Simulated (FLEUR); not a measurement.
# Calculated records

**Magnetic state of GdTe from several starts**

Symmetry: Fm-3m, No. 225, cubic system. Conventional cell: a = 6.226 Å, b = 6.226 Å, c = 6.226 Å, α = 90.00°, β = 90.00°, γ = 90.00°. Nearest to Gd lie 6 Te at 3.11 Å. Nearest to Te lie 6 Gd at 3.11 Å. Farther neighbours and most contacts between anions are not listed.

```
method                                                                   : PBE with U = 6 eV on Gd f; all-electron FLAPW, Dirac cores, scalar-relativistic bands
program                                                                  : FLEUR MaX-R8.1
settings of one run                                                      : kmax 3.6 1/bohr, gmax 10.8 1/bohr, muffin tin radii Gd: 2.8, Te: 2.8 bohr, lmax Gd: [10, 8], Te: [10, 8], hist occupations, smearing width 0.05 eV, mixer Anderson, mixing 0.05, max iterations 120, stop 0.0001 me/bohr³, collinear spin, 6×6×3 k-mesh, double counting FLL, mesh matched on, seeded occupations whole cubic f orbitals, Hund's first rule, starting moments 7 -7 0 0 μB
cost                                                                     : 4 runs, 4 min in all on 4 MPI ranks of Arm Neoverse V1, shared host (the runs of this entry)
notes                                                                    : This is the lowest of 4 finished starts, no proof of the ground state.
lowest state found                                                       : antiferromagnetic (initial antiferro q=(0,0,1/2) +-)
largest site spin moment                                                 : 7.24 μB
next finished state                                                      : antiferromagnetic, 27.0 meV a seeded atom higher
spinless run over the lowest (under a U no clean measure of the moments) : 9351 meV a seeded atom
```

The lowest state found is antiferromagnetic, reached from the start antiferro q=(0,0,1/2) +-, with moments up to 7.24 μB. The next finished state costs 27 meV a seeded atom.

[Logs and program files are shortened in this print: banners, set-up blocks, solver, clock and traceback lines can be left out without a mark of their own.]

[Logs are printed without paths, hosts, clocks, repeated set-up lines and the standing remarks that a program may print on its own settings, such as how far it seeks lower states.]

[Hosts, paths, dates, database ids (printed as entryN), source tags and the programs' standing remarks are cut or masked in the printed files.]

[Where a cell is said to come from a database of computed structures, the database is the Materials Project.]
